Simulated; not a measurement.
# CaF2 (Fluorite, Fm-3m) under biaxial strain in the (001) plane

Aim: how do the optical modes of CaF2 (Fluorite, Fm-3m) shift and split under this strain?

Program: an electronic-structure code. Level of theory: DFT LDA, scalar-relativistic, plane waves, PAW; PAW set soft_1. Results are calculated unless marked as measured.

## Step 1: The starting structure

It takes space group Fm-3m (No. 225, cubic). Conventional cell: a = 5.462 Å, b = 5.462 Å, c = 5.462 Å, α = 90.00°, β = 90.00°, γ = 90.00°. Nearest to F lie 4 Ca at 2.37 Å. Nearest to Ca lie 8 F at 2.37 Å. Farther neighbours and most contacts between anions are not listed.

## Step 2: Bringing the structure to rest

The cell and atoms are relaxed, since residual forces and stress would shift the frequencies.

Input file input.yaml:

```yaml
crystal:
  lattice:
    - [0.0, 2.731, 2.731]
    - [2.731, 0.0, 2.731]
    - [2.731, 2.731, 0.0]
  atoms:
    - { symbol: F, position: [0.25, 0.25, 0.25] }
    - { symbol: F, position: [0.75, 0.75, 0.75] }
    - { symbol: Ca, position: [0.0, 0.0, 0.0] }
kpoints:
  mp_grid: { grid: [8, 8, 8] }
hamiltonian:
  xc: lda
  pseudopotentials: { kind: paw, paw: { folder: soft_1 }, xc_functional: pbe }
scf:
  occupations: { method: gaussian, width: 0.02 }
output:
  forces: true
  stress: true
  eigenvalues: true
  write_density: true
  write_potential: true
  elf: true
  volumetric_format: npy
relax:
  adjacent_minimum: "off"
  f_tol: 0.005
  max_steps: 80
  cell: { stress_tol: 0.05 }
```

On the command line:

```sh
$ dft run input.yaml --threads 4 --pin off --max-ram 10240MiB --backend cpu --events-out ev --progress --plain --runs-dir out
```

Numbers of over 12 decimals in the logs are rounded to 6 here.

The program printed:

```text
Engine: dft, x86_64-unknown-linux-gnu
Pseudopotentials: kind: paw
Pseudopotential: F, paw, valence charge 7, recommended cutoff 420 eV (normal), soft_1/F.paw
Pseudopotential: Ca, paw, valence charge 10, recommended cutoff 420 eV (normal), soft_1/Ca.paw
Functional definition: SPW92
  exchange = slater_x
  correlation = pw_c
Crystal: 3 atoms, lattice volume = 40.738 Å³
Basis set: ecut = 420 eV, 821 PW (Γ)
Bands: 16, of which v1, the nominal top of the filled ones, is band 12 counted from 1 (11 counted from 0)
Symmetry: 48 space group operations
Space group: Fm-3m (ITA 225), of the structure as read, at distance tolerance 3.4e-5 Å
k-points: 29 of 512
Non-local potential: F, projectors of the file, l = 0: 2, l = 1: 2, l = 2: 1
Non-local potential: Ca, projectors of the file, l = 0: 3, l = 1: 2, l = 2: 2
PAW form: soft (Blöchl's): semilocal exchange-correlation on the pseudo side does not see the compensation charge
PAW frozen core: F, regenerated for the run's functional, and the local potential with it (the file was generated under x = pbe(κ = 0.804, μ = 0.219515), c = pbe(β = 0.066725))
PAW frozen core: Ca, regenerated for the run's functional, and the local potential with it (the file was generated under x = pbe(κ = 0.804, μ = 0.219515), c = pbe(β = 0.066725))
PAW one-centre angular grid: F, 110 points (default); XC on 64 Gauss nodes
PAW one-centre angular grid: Ca, 110 points (default); XC on 64 Gauss nodes
Initial density: superposition of atomic densities (chi_scale 0.1, normalization cell, long waves kept (reshape's long-wave potential 0.00 eV rms))
Initial wavefunctions: pseudopotential atomic-orbital guess
Functional: x = slater, c = lda
SCF iter   1: F=—  HF=-3370.083689 eV  |F-HF|=—  |Δ(HF+E_count)|=         —  Δρ=1.79e-1  dr2=1.23e1  ethr=3.10e-3  ⟨swp⟩=6.4  Hψ=2934  notcnv=0
preconditioner: auto → none  [insulator: Δε(μ)=3.983 eV  Ē_g=15.540 eV  σ=0.020 eV  W_gap=1.00  n_scr=14 (ndim 8)  ℏωp=27.3 eV  f_vac=0.000  D(μ)=0.00/eV (n_scr^D=0)  ε∞_Penn≈4.1]
SCF iter   2: F=—  HF=-3366.688719 eV  |F-HF|=—  |Δ(HF+E_count)|=    3.39e0  Δρ=4.38e-2  dr2=4.16e-1  ethr=3.10e-3  ⟨swp⟩=3.9  Hψ=1337  notcnv=0
SCF iter   3: F=—  HF=-3366.593305 eV  |F-HF|=—  |Δ(HF+E_count)|=   9.54e-2  Δρ=1.06e-2  dr2=2.67e-2  ethr=1.73e-3  ⟨swp⟩=2.1  Hψ=764  notcnv=0
SCF iter   4: F=—  HF=-3366.600297 eV  |F-HF|=—  |Δ(HF+E_count)|=   6.99e-3  Δρ=1.59e-3  dr2=9.69e-4  ethr=1.11e-4  ⟨swp⟩=3.0  Hψ=901  notcnv=0
SCF iter   5: F=—  HF=-3366.600597 eV  |F-HF|=—  |Δ(HF+E_count)|=   2.99e-4  Δρ=2.95e-4  dr2=2.40e-5  ethr=4.04e-6  ⟨swp⟩=2.1  Hψ=930  notcnv=0
SCF iter   6: F=—  HF=-3366.600589 eV  |F-HF|=—  |Δ(HF+E_count)|=   7.85e-6  Δρ=3.20e-5  dr2=2.43e-7  ethr=9.98e-8  ⟨swp⟩=2.0  Hψ=807  notcnv=0
SCF iter   7: F=-3366.600589 eV  HF=-3366.600589 eV  |F-HF|=7.21e-9  |Δ(HF+E_count)|=   6.06e-8  Δρ=3.74e-6  dr2=7.89e-9  ethr=4.17e-10  ⟨swp⟩=8.4  Hψ=3232  notcnv=0
SCF 1 converged in 7 iterations: F = -3366.600589 eV  dr2 = 7.89e-9
  greatest PAW one-centre occupation: 0.996 electrons in one spin orbital (limit 2), on the Ca atom at site 2 (counted from 0), in its partial waves of l = 0
relax step   1: F+E_penalty+E_count = -3366.60058861 eV  Δ(F+E_penalty+E_count) = +0.000e0 eV  max|allowed force component| = 4.240e-18 eV/Å  Δτ_max = 0.0000 Å  P = -6.478 GPa  Ω = 40.738 Å³  (7 SCF iters, dr2 threshold 1.00e-7 eV, accepted)
Crystal: 3 atoms, lattice volume = 38.184 Å³
Basis set: ecut = 420 eV, 725 PW (Γ)
Initial density: handed on by an earlier stage of this run
Initial wavefunctions: those handed on with the density
iter 1 solved again at ethr=5.97e-5 eV; its pass at ethr=3.10e-3 eV (dr2=1.43e-2 eV) is discarded
SCF iter   1: F=—  HF=-3366.675612 eV  |F-HF|=—  |Δ(HF+E_count)|=         —  Δρ=4.82e-3  dr2=1.45e-2  ethr=5.97e-5  ⟨swp⟩=1.1  Hψ=2887  notcnv=0
preconditioner: auto → none  [insulator: Δε(μ)=7.235 eV  Ē_g=18.392 eV  σ=0.020 eV  W_gap=1.00  n_scr=14 (ndim 8)  ℏωp=28.2 eV  f_vac=0.088  D(μ)=0.00/eV (n_scr^D=0)  ε∞_Penn≈3.3]
SCF iter   2: F=—  HF=-3366.670104 eV  |F-HF|=—  |Δ(HF+E_count)|=   5.51e-3  Δρ=3.87e-3  dr2=2.86e-3  ethr=5.97e-5  ⟨swp⟩=2.8  Hψ=872  notcnv=0
SCF iter   3: F=—  HF=-3366.669449 eV  |F-HF|=—  |Δ(HF+E_count)|=   6.55e-4  Δρ=1.21e-3  dr2=5.36e-4  ethr=1.19e-5  ⟨swp⟩=2.0  Hψ=895  notcnv=0
SCF iter   4: F=—  HF=-3366.669310 eV  |F-HF|=—  |Δ(HF+E_count)|=   1.39e-4  Δρ=3.12e-4  dr2=2.08e-5  ethr=2.23e-6  ⟨swp⟩=2.0  Hψ=743  notcnv=0
SCF iter   5: F=—  HF=-3366.669311 eV  |F-HF|=—  |Δ(HF+E_count)|=   8.24e-7  Δρ=3.60e-5  dr2=2.26e-7  ethr=1.25e-9  ⟨swp⟩=8.0  Hψ=3434  notcnv=0
SCF iter   6: F=-3366.669311 eV  HF=-3366.669311 eV  |F-HF|=2.52e-9  |Δ(HF+E_count)|=   1.18e-7  Δρ=2.92e-6  dr2=2.89e-9  ethr=9.43e-10  ⟨swp⟩=5.8  Hψ=2668  notcnv=0
SCF 2 converged in 6 iterations: F = -3366.669311 eV  dr2 = 2.89e-9
relax step   2: F+E_penalty+E_count = -3366.66931082 eV  Δ(F+E_penalty+E_count) = -6.872e-2 eV  max|allowed force component| = 3.778e-17 eV/Å  Δτ_max = 0.0000 Å  P = -0.798 GPa  Ω = 38.184 Å³  energy of the carried Pulay correction = +8.255e-3 eV  (6 SCF iters, dr2 threshold 3.00e-7 eV, accepted)
Crystal: 3 atoms, lattice volume = 37.851 Å³
iter 1 solved again at ethr=1.06e-6 eV; its pass at ethr=3.10e-3 eV (dr2=2.55e-4 eV) is discarded
SCF iter   1: F=—  HF=-3366.671281 eV  |F-HF|=—  |Δ(HF+E_count)|=         —  Δρ=6.37e-4  dr2=2.57e-4  ethr=1.06e-6  ⟨swp⟩=2.1  Hψ=2850  notcnv=0
preconditioner: auto → none  [insulator: Δε(μ)=7.354 eV  Ē_g=18.523 eV  σ=0.020 eV  W_gap=1.00  n_scr=14 (ndim 8)  ℏωp=28.3 eV  f_vac=0.092  D(μ)=0.00/eV (n_scr^D=0)  ε∞_Penn≈3.3]
SCF iter   2: F=—  HF=-3366.671181 eV  |F-HF|=—  |Δ(HF+E_count)|=   1.00e-4  Δρ=4.95e-4  dr2=4.79e-5  ethr=1.06e-6  ⟨swp⟩=2.0  Hψ=891  notcnv=0
SCF iter   3: F=—  HF=-3366.671170 eV  |F-HF|=—  |Δ(HF+E_count)|=   1.02e-5  Δρ=1.76e-4  dr2=1.05e-5  ethr=2.00e-7  ⟨swp⟩=2.0  Hψ=783  notcnv=0
SCF iter   4: F=—  HF=-3366.671168 eV  |F-HF|=—  |Δ(HF+E_count)|=   2.73e-6  Δρ=4.41e-5  dr2=4.21e-7  ethr=4.37e-8  ⟨swp⟩=2.0  Hψ=631  notcnv=0
SCF iter   5: F=-3366.671168 eV  HF=-3366.671168 eV  |F-HF|=2.33e-9  |Δ(HF+E_count)|=   8.53e-9  Δρ=4.99e-6  dr2=4.65e-9  ethr=1.25e-9  ⟨swp⟩=8.4  Hψ=3013  notcnv=0
SCF 3 converged in 5 iterations: F = -3366.671168 eV  dr2 = 4.65e-9
relax step   3: F+E_penalty+E_count = -3366.67116772 eV  Δ(F+E_penalty+E_count) = -1.857e-3 eV  max|allowed force component| = 5.050e-17 eV/Å  Δτ_max = 0.0000 Å  P = +0.094 GPa  Ω = 37.851 Å³  energy of the carried Pulay correction = +9.372e-3 eV  (5 SCF iters, dr2 threshold 3.00e-7 eV, accepted)
[...]
relax step   4: F+E_penalty+E_count = -3366.67106057 eV  Δ(F+E_penalty+E_count) = +1.072e-4 eV  max|allowed force component| = 3.547e-17 eV/Å  Δτ_max = 0.0000 Å  P = -0.001 GPa  Ω = 37.886 Å³  energy of the carried Pulay correction = +9.255e-3 eV  (4 SCF iters, dr2 threshold 2.21e-8 eV, accepted)
[...]
relax step   5: F+E_penalty+E_count = -3366.66516117 eV  Δ(F+E_penalty+E_count) = +5.899e-3 eV  max|allowed force component| = 4.240e-17 eV/Å  Δτ_max = 0.0000 Å  P = -0.343 GPa  Ω = 37.886 Å³  stress off target by 3.43e-1 GPa  SCF on the basis re-selected at this cell (its energy is not comparable with the rows above)  (6 SCF iters)
[...]
relax step   6: F+E_penalty+E_count = -3366.66570481 eV  Δ(F+E_penalty+E_count) = -5.436e-4 eV  max|allowed force component| = 4.703e-17 eV/Å  Δτ_max = 0.0000 Å  P = +0.004 GPa  Ω = 37.760 Å³  energy of the carried Pulay correction = +4.104e-4 eV  (4 SCF iters, dr2 threshold 2.95e-7 eV, accepted)
iter 1 solved again at ethr=8.86e-7 eV; its pass at ethr=3.10e-3 eV (dr2=2.13e-4 eV) is discarded
SCF iter   1: F=—  HF=-3366.665324 eV  |F-HF|=—  |Δ(HF+E_count)|=         —  Δρ=2.85e-5  dr2=7.75e-8  ethr=8.86e-7  ⟨swp⟩=2.2  Hψ=3951  notcnv=0
eigensolver tolerance schedule: the retry pair's looser diagonalisation over-reported the residual by 2742.42 of it (diagonalisation noise at 3.62 of the residual, at the tolerance the schedule requests for it); recorded, not acted on — ethr = c·dr2/N_el stays at c = 1.0e-1
preconditioner: auto → none  [insulator: Δε(μ)=7.379 eV  Ē_g=18.548 eV  σ=0.020 eV  W_gap=1.00  n_scr=14 (ndim 8)  ℏωp=28.3 eV  f_vac=0.092  D(μ)=0.00/eV (n_scr^D=0)  ε∞_Penn≈3.3]
SCF iter   2: F=—  HF=-3366.665324 eV  |F-HF|=—  |Δ(HF+E_count)|=   1.41e-7  Δρ=1.21e-5  dr2=1.90e-8  ethr=3.23e-10  ⟨swp⟩=2.3  Hψ=845  notcnv=0
SCF iter   3: F=—  HF=-3366.665324 eV  |F-HF|=—  |Δ(HF+E_count)|=   1.52e-9  Δρ=5.25e-6  dr2=4.95e-9  ethr=7.92e-11  ⟨swp⟩=2.0  Hψ=629  notcnv=0
SCF iter   4: F=—  HF=-3366.665324 eV  |F-HF|=—  |Δ(HF+E_count)|=   1.39e-9  Δρ=1.14e-6  dr2=2.91e-10  ethr=2.06e-11  ⟨swp⟩=2.0  Hψ=783  notcnv=0
SCF iter   5: F=-3366.665324 eV  HF=-3366.665324 eV  |F-HF|=4.55e-13  |Δ(HF+E_count)|=  6.50e-11  Δρ=2.17e-7  dr2=5.82e-12  ethr=1.00e-12  ⟨swp⟩=4.0  Hψ=2212  notcnv=0
SCF 7 converged in 5 iterations: F = -3366.665324 eV  dr2 = 5.82e-12
relax step   7: F+E_penalty+E_count = -3366.66532405 eV  Δ(F+E_penalty+E_count) = +3.808e-4 eV  max|allowed force component| = 5.050e-17 eV/Å  Δτ_max = 0.0000 Å  P = -0.009 GPa  Ω = 37.760 Å³  stress off target by 8.85e-3 GPa  SCF on the basis re-selected at this cell (its energy is not comparable with the rows above)  (5 SCF iters)
basis re-selected at this cell: Δ(F+E_penalty+E_count) = +3.808e-4 eV, ΔP = -0.013 GPa vs the last step (what re-selecting the basis moved, of the pressure what is left beyond the Pulay correction that the steps carried, after the strain that the cell walked since its last selection, with what the two solves' SCF thresholds leave and, on support functions, any second-order correction that the steps lacked; it is no m [...]
SCF converged after 5 iterations
Free energy (F): -3366.665324 eV
Harris-Foulkes:  -3366.665324 eV  (|F-HF|=4.55e-13)
Internal energy: -3366.665324 eV  (E = F + TS)
E sigma→0 (E₀):  -3366.665324 eV
Fermi energy:    7.353778 eV
--- Per-component energies (eV) ---
  E_band       = -173.708034
  E_kinetic    = 650.170018
  E_local      = -1737.758395  (includes V_loc(G=0)·N_el)
  E_nonlocal   = 272.366246
  E_hartree    = 609.317918
  E_xc         = -278.946263
  E_vxc        = -355.805440  (∫ρ·V_xc dr)
  E_paw        = -1207.081408  (= ΣΔE_a)
  E_vpaw       = -221.317700  (= ΣTr[D̂ρ^β])
  E_aug_tail   = 0.001427  (compensation charges beyond the density's cutoff)
  E_ewald      = -1675.244536
  E_core_change = 0.509669  (= ΣΔE_core)
  E_smearing   = -0.000000  (= −TS)
  E_closure    = -0.000000  (closes the sum)
  Σ components = -3366.665324   (vs F -3366.665324, Δ=0.00e0)
--- Forces (eV/Å), atoms counted from 1 ---
  atom   1  F     -0.00000000     0.00000000     0.00000000
  atom   2  F      0.00000000    -0.00000000    -0.00000000
  atom   3  Ca    -0.00000000     0.00000000    -0.00000000
  max |Σ_I F_I| component: 1.16e-17 eV/Å
--- Stress (GPa, compression-positive) ---
       -0.008848       0.000000      -0.000000
        0.000000      -0.008848       0.000000
       -0.000000       0.000000      -0.008848
  P = ⅓ Tr σ = -0.0088 GPa (-0.088 kbar)
--- Band table (eV; the first three rows and the last of 29) ---
  k-point 0: bands = [... 8 lower, 1.2480, 3.3924, 3.3924, 3.3924, 11.0432, 12.9857, 12.9857, 15.4658]
  k-point 1: bands = [... 8 lower, 1.4060, 3.1872, 3.3106, 3.3106, 11.4616, 13.0275, 13.0275, 15.2935]
  k-point 2: bands = [... 8 lower, 1.7776, 2.7606, 3.1069, 3.1069, 12.3835, 13.1244, 13.1244, 15.0115]
  k-point 28: bands = [... 8 lower, 2.5204, 2.5204, 3.3390, 3.5610, 12.1030, 13.6812, 13.9825, 13.9825]
--- Relaxed structure (5 steps of the walk, 5 accepted, 2 SCFs on fresh bases) ---
  F+E_penalty+E_count = -3366.66532405 eV   max|allowed force component| = 5.050e-17 eV/Å   (the final SCF, on the basis selected at the relaxed cell)
  cell:  # Å, volume = 37.7599 Å³
    - [0, 2.662769, 2.662769]
    - [2.662769, 0, 2.662769]
    - [2.662769, 2.662769, 0]
  atoms:
    - { symbol: F, position: [0.250000, 0.250000, 0.250000] }
    - { symbol: F, position: [0.75, 0.75, 0.75] }
    - { symbol: Ca, position: [0, 0, 0] }
```

Elapsed: 7.5 s, on 4 threads of Intel Xeon at 2.50GHz (Skylake/Cascade Lake), shared host; peak memory 0.33 GiB.

The steps of the relaxation:

| step | energy less that of the first step (eV) | largest force component (eV/Å) | pressure (GPa) | volume (Å³) |
| --- | --- | --- | --- | --- |
| 1 | 0.0000 | 0.0000 | -6.48 | 40.74 |
| 2 | -0.0687 | 0.0000 | -0.80 | 38.18 |
| 3 | -0.0706 | 0.0000 | 0.09 | 37.85 |
| 4 | -0.0705 | 0.0000 | 0.00 | 37.89 |
| 5* | -0.0646 | 0.0000 | -0.34 | 37.89 |
| 6 | -0.0651 | 0.0000 | 0.00 | 37.76 |
| 7* | -0.0647 | 0.0000 | -0.01 | 37.76 |

Relaxation steps marked * repeat the geometry before them on a plane-wave basis chosen anew for their cell, so energy and pressure can jump there.

The run keeps the 48 symmetry operations that it works with, so distortions that break them were not tested.

| conventional cell, symmetrised | before | after | change |
| --- | --- | --- | --- |
| a (Å) | 5.462 | 5.326 | -2.5 % |
| b (Å) | 5.462 | 5.326 | -2.5 % |
| c (Å) | 5.462 | 5.326 | -2.5 % |
| volume (Å³/atom) | 13.58 | 12.59 | -7.3 % |

Final coordinates:

```cif
data_structure
_symmetry_space_group_name_H-M 'P 1'
_symmetry_Int_Tables_number 1
_cell_length_a 3.7657
_cell_length_b 3.7657
_cell_length_c 3.7657
_cell_angle_alpha 60.000
_cell_angle_beta 60.000
_cell_angle_gamma 60.000
_cell_volume 37.76
loop_
_atom_site_label
_atom_site_type_symbol
_atom_site_fract_x
_atom_site_fract_y
_atom_site_fract_z
_atom_site_occupancy
F1 F 0.25000 0.25000 0.25000 1
F2 F 0.75000 0.75000 0.75000 1
Ca3 Ca 0.00000 0.00000 0.00000 1
```

Numbers from this step:

```
pressure          : -0.008848 GPa
gap on the k-mesh : 7.379 eV
volume per atom   : 12.59 Å³
```

ELF in the ac plane of a cell with a along [110], b along [-110] and c along [001] of the cube at fractional y = 0.000, with atoms of F and Ca within 0.2 Å of it. It is the smooth field of the valence electrons, not physical close to the nuclei.

Ten even steps from '_' (0.00) to '@' (0.84), each cell a mean:
```
@@@@**..::--::..**@@@@@@%%--..----..--%%@@
@@##::--##%%##----##@@@@++::**%%%%++::++%%
--..::##@@%%@@##::::==--..==@@%%%%%%==..--
____==%%%%**%%%%--______..**@@####@@**..__
____--##@@@@@@##--______..++%%@@@@%%++..__
____..==**##**==..________--++****++::____
________......________________....________
______..::--::..__________..::----::..____
____::**%%%%%%**::______..==##%%%%##==..__
____==%%@@%%@@%%--______..**@@%%%%@@**..__
____--%%%%**%%%%--______..**@@####@@**..__
##==::**@@@@@@++..==##**::--%%@@@@%%--::**
@@%%==::++**++..==@@@@@@##::--****--::##@@
@@@@##......__..##@@@@@@@@--__....__==@@@@
```
Columns run along a (7.5 Å), rows up along c (5.3 Å), edges of the conventional cell, whose origin can differ from the input's. Atoms in or near the plane, at fractional coordinates: F at (0.25, 0.25), F at (0.75, 0.25), F at (0.25, 0.75), F at (0.75, 0.75), Ca at (0.00, 0.00), Ca at (0.50, 0.00).

Valence density in the ac plane of a cell with a along [110], b along [-110] and c along [001] of the cube at fractional y = 0.000, with atoms of F and Ca within 0.2 Å of it. It is the smooth field of the valence electrons, not physical close to the nuclei.

Values in units of 1e0 e/Å³, 8 rows by 16 columns, each cell a mean:
```
4.1 1.5 0.3 0.4 0.5 0.3 0.8 3.3 4.1 1.5 0.3 0.4 0.5 0.3 0.8 3.3
0.3 0.2 0.8 5.6 7.8 1.7 0.2 0.3 0.3 0.2 0.8 5.6 7.8 1.7 0.2 0.3
0.0 0.1 0.5 3.7 5.1 1.2 0.1 0.0 0.0 0.1 0.5 3.7 5.1 1.2 0.1 0.0
0.0 0.0 0.1 0.2 0.2 0.1 0.0 0.0 0.0 0.0 0.1 0.2 0.2 0.1 0.0 0.0
0.0 0.0 0.1 0.4 0.5 0.2 0.0 0.0 0.0 0.0 0.1 0.4 0.5 0.2 0.0 0.0
0.0 0.1 0.7 5.5 7.8 1.7 0.2 0.0 0.0 0.1 0.7 5.5 7.8 1.7 0.2 0.0
0.8 0.3 0.6 3.7 5.1 1.2 0.3 0.6 0.8 0.3 0.6 3.7 5.1 1.2 0.3 0.6
5.2 2.0 0.3 0.2 0.3 0.2 1.1 4.3 5.2 2.0 0.3 0.2 0.3 0.2 1.1 4.3
```
Columns run along a (7.5 Å), rows up along c (5.3 Å), edges of the conventional cell, whose origin can differ from the input's. Atoms in or near the plane, at fractional coordinates: F at (0.25, 0.25), F at (0.75, 0.25), F at (0.25, 0.75), F at (0.75, 0.75), Ca at (0.00, 0.00), Ca at (0.50, 0.00).

Electrostatic potential energy in the ac plane of a cell with a along [110], b along [-110] and c along [001] of the cube at fractional y = 0.000, with atoms of F and Ca within 0.2 Å of it. With pseudopotentials it is smooth inside the atoms' cores, unlike the true potential.

Ten even steps from '_' (-48 eV) to '@' (11 eV), each cell a mean:
```
__..**%%@@@@@@%%**..____==%%@@@@@@@@%%==__
--++%%@@%%##%%@@%%++--==##%%@@####@@%%##==
%%%%@@%%--::==%%@@%%%%%%%%@@**::::**@@%%%%
@@@@@@##::..::##@@@@@@@@@@@@++....++@@@@@@
@@@@@@@@++==++@@@@@@@@@@@@@@##====##@@@@@@
@@@@@@@@@@@@@@@@@@@@@@@@@@@@@@@@@@@@@@@@@@
@@@@@@@@@@@@@@@@@@@@@@@@@@@@@@@@@@@@@@@@@@
@@@@@@@@@@@@@@@@@@@@@@@@@@@@@@@@@@@@@@@@@@
@@@@@@@@%%##%%@@@@@@@@@@@@@@@@####@@@@@@@@
@@@@@@%%--::==%%@@@@@@@@@@@@**::::**@@@@@@
@@@@@@##::..::##@@@@@@@@@@@@==....++@@@@@@
**##%%%%++--++%%%%##**##%%@@##====##@@%%**
..--##@@@@@@@@@@##--..::++%%@@@@@@@@%%++::
__..**%%@@@@@@%%++______--##@@@@@@@@##--__
```
Columns run along a (7.5 Å; values clipped at the 3rd and 97th percentile), rows up along c (5.3 Å), edges of the conventional cell, whose origin can differ from the input's. Atoms in or near the plane, at fractional coordinates: F at (0.25, 0.25), F at (0.75, 0.25), F at (0.25, 0.75), F at (0.75, 0.75), Ca at (0.00, 0.00), Ca at (0.50, 0.00).

In this step the volume went from 13.58 to 12.59 Å³/atom.

## Step 3: Tight relaxation

Phonons need small forces and stress, so the relaxation is finished with tight tolerances on 8×8×8 k points.

input.yaml, the sections that differ from step 2:

```yaml
crystal:
  lattice:
    - [0.0, 2.6627689184, 2.6627689184]
    - [2.6627689184, 0.0, 2.6627689184]
    - [2.6627689184, 2.6627689184, 0.0]
  atoms:
    - { symbol: F, position: [0.25, 0.25, 0.25] }
    - { symbol: F, position: [0.75, 0.75, 0.75] }
    - { symbol: Ca, position: [0.0, 0.0, 0.0] }
scf:
  occupations: { method: fixed }
output:
  forces: true
  stress: true
  eigenvalues: true
relax:
  adjacent_minimum: "off"
  f_tol: 0.001
  max_steps: 60
  cell: { stress_tol: 0.01 }
# kpoints, hamiltonian: as in step 2
```

The program printed:

```text
[...]
Crystal: 3 atoms, lattice volume = 37.760 Å³
Basis set: ecut = 420 eV, 725 PW (Γ)
Bands: 16, of which v1, the nominal top of the filled ones, is band 12 counted from 1 (11 counted from 0)
Symmetry: 48 space group operations
[...]
k-points: 29 of 512
[...]
--- Relaxed structure (1 steps of the walk, 1 accepted, 1 SCFs on fresh bases) ---
[...]
cell:  # Å, volume = 37.7599 Å³
    - [0.0, 2.6627689184, 2.6627689184]
    - [2.6627689184, 0.0, 2.6627689184]
    - [2.6627689184, 2.6627689184, 0.0]
  atoms:
    - { symbol: F, position: [0.250000, 0.250000, 0.250000] }
    - { symbol: F, position: [0.75, 0.75, 0.75] }
    - { symbol: Ca, position: [0.0, 0.0, 0.0] }
[key lines of the parts left out:]
SCF converged after 6 iterations
Free energy (F): -3366.665324 eV
Fermi energy:    3.664293 eV
P = ⅓ Tr σ = -0.0088 GPa (-0.088 kbar)
```

Run time: 2.3 s. Hardware: 4 threads; peak memory 0.32 GiB.

Little changed from the start: no atom moved by 0.005 Å and no cell edge by 0.1 %.

Numbers from this step:

```
pressure : -0.008845 GPa
```

The forces vanish by symmetry and the pressure is -0.009 GPa, within the tolerances set. The cell now holds 12.59 Å³/atom.

(Part 1 of 3 ends here.)

[Logs are printed without paths, hosts, clocks, repeated set-up lines and the standing remarks that a program may print on its own settings, such as how far it seeks lower states.]

[Hosts, paths, dates, database ids (printed as entryN), source tags and the programs' standing remarks are cut or masked in the printed files.]
